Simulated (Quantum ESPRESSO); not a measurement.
# CrTe: one coupling from two orders, and a test

Can a spin model with one coupling foretell the energy of a further order of CrTe?

Program: Quantum ESPRESSO 7.5. Level of theory: PBEsol; plane waves with GBRV 1.5 PBEsol potentials, no spin-orbit coupling. Results are calculated unless marked as measured.

## Step 1: The structure

It takes space group P6_3/mmc (No. 194, hexagonal). Conventional cell: a = 3.981 Å, b = 3.981 Å, c = 6.211 Å, α = 90.00°, β = 90.00°, γ = 120.00°. Cr has 6 Te at 2.77 Å and 2 Cr at 3.11 Å nearest. Nearest to Te lie 6 Cr at 2.77 Å. Farther neighbours and most contacts between anions are not listed.

The cell comes from the Crystallography Open Database.

## Step 2: The parallel order

All energies count from this run.

File pw.in:

```
&CONTROL
  calculation = 'scf'
  prefix = 'pwscf'
  outdir = './tmp'
  pseudo_dir = './pseudo'
  disk_io = 'nowf'
/
&SYSTEM
  ibrav = 0
  celldm(1) = 8
  nat = 4
  ntyp = 2
  ecutwfc = 40
  ecutrho = 280
  nbnd = 31
  occupations = 'smearing'
  smearing = 'fd'
  degauss = 0.00367493
  nspin = 2
  starting_magnetization(1) = 0.2143
  starting_magnetization(2) = 0
/
&ELECTRONS
  conv_thr = 8d-09
  electron_maxstep = 150
  mixing_beta = 0.3
/
ATOMIC_SPECIES
Cr     51.9961 cr_pbesol_v1.5.uspp.F.UPF
Te    127.6000 te_pbesol_v1.uspp.F.UPF
CELL_PARAMETERS alat
   0.9403749627669    0.0000000000000    0.0000000000000
  -0.4701874813834    0.8143886068470    0.0000000000000
   0.0000000000000    0.0000000000000    1.4671361200063
ATOMIC_POSITIONS crystal
Cr      0.0000000000    0.0000000000    0.0000000000
Cr      0.0000000000    0.0000000000    0.5000000000
Te      0.3333333333    0.6666666667    0.2500000000
Te      0.6666666667    0.3333333333    0.7500000000
K_POINTS automatic
6 6 6 0 0 0
```

Launch:

```
$ OMP_NUM_THREADS=1 mpirun -n 4 pw.x -nk 4 -in pw.in > pw.out
```

The program printed:

```text
Program PWSCF v.7.5 starts
     [... lines left out ...]
     number of atoms/cell      =            4
     [... lines left out ...]
     number of electrons       =        40.00
     number of Kohn-Sham states=           31
     kinetic-energy cutoff     =      40.0000  Ry
     charge density cutoff     =     280.0000  Ry
     scf convergence threshold =      8.0E-09
     [... lines left out ...]
     24 Sym. Ops., with inversion, found (12 have fractional translation)
     [... lines left out ...]
     number of k points=    28  Fermi-Dirac smearing, width (Ry)=  0.0037
     [... lines left out ...]
     iteration # 13     ecut=    40.00 Ry     beta= 0.30
     [... lines left out ...]
     Magnetic moment per site  (integrated on atomic sphere of radius R)
     atom   1 (R=0.270)  charge= 12.6152  magn=  3.3693
     atom   2 (R=0.270)  charge= 12.6152  magn=  3.3693
     atom   3 (R=0.270)  charge=  3.4158  magn= -0.0811
     atom   4 (R=0.270)  charge=  3.4158  magn= -0.0811
     [... lines left out ...]
     the Fermi energy is    11.0895 ev
!    total energy              =    -403.63381737 Ry
     estimated scf accuracy    <          5.1E-09 Ry
     smearing contrib. (-TS)   =      -0.00158795 Ry
     [... lines left out ...]
     total magnetization       =     7.22 Bohr mag/cell
     absolute magnetization    =     7.65 Bohr mag/cell
     convergence has been achieved in  13 iterations
   JOB DONE.
```

It took 26 s on 4 MPI ranks of Intel Xeon Platinum 8488C (Sapphire Rapids), shared host; peak memory 0.53 GiB.

Spin moment in the atom's sphere by atom:

```tsv
atom	spin moment in the atom's sphere (μB)
Cr1	3.37
Cr2	3.37
Te3	-0.08
Te4	-0.08
```

Read from the output:

- smearing term TS: 0.02161 eV
- magnetization: 7.223 μB
- absolute magnetization: 7.65 μB
- final state: ferromagnetic

## Step 3: The orders used for the fit

The other orders were run with the same settings, on meshes that hold the same points. Free energies are divided by the number of Cr atoms; q is in fractions of the reciprocal vectors of the first run's cell.

```tsv
order	atoms	mesh	free energy (eV)	eV per Cr	largest moment (μB)
F ++	4	6×6×6	-5491.7179	-2745.8589	3.37
AF +-	4	6×6×6	-5491.6270	-2745.8135	3.19
```

## Step 4: Counting neighbours

With E = −Σ J e_i·e_j over ordered pairs of unit vectors, turning a neighbour from parallel to opposed costs 2J a Cr atom. So an order lies 2 Σ n J over the parallel one, n being the opposed neighbours in each shell.

```tsv
shell	distance (Å)	neighbours	opposed in AF +-	opposed in AF q=(0,0,1/2) +-+-
J1	3.11	2	2	1
J2	3.98	6	0	0
```

Only J1 is kept, as an effective coupling that takes up all reversed shells.

## Step 5: Solving

```
2 × 2 × J1 = +45.4 meV    (AF +-)
J1 = +11.35 meV
```

## Step 6: The test

The couplings now give the orders that were left out:

```
2 × 1 × (+11.35) = +22.7 meV    (AF q=(0,0,1/2) +-+-)
```

The runs themselves:

```tsv
order	atoms	mesh	free energy (eV)	eV per Cr	largest moment (μB)	over the parallel order (meV)	foretold (meV)
AF q=(0,0,1/2) +-+-	8	6×6×3	-10983.4157	-2745.8539	3.26	+5.0	+22.7
```

## Step 7: Summary of results

| Property | Result |
| --- | --- |
| effective J1 (Cr–Cr at 3.11 Å) | 11.3 meV |
| largest miss on the orders left out | 18 meV |

What this shows: The model misses the order left out by 18 meV, 39 % of the largest energy difference, so it fails: these couplings alone don't describe the crystal. The largest moment changes by 5.4 % between the orders. Shells that were dropped are folded into the couplings or show in the miss.

[Logs and program files are shortened in this print: banners, set-up blocks, solver, clock and traceback lines can be left out without a mark of their own.]

[Logs are printed without paths, hosts, clocks, repeated set-up lines and the standing remarks that a program may print on its own settings, such as how far it seeks lower states.]

[Hosts, paths, dates, database ids (printed as entryN), source tags and the programs' standing remarks are cut or masked in the printed files.]

[Where a cell is said to come from a database of computed structures, the database is the Materials Project.]
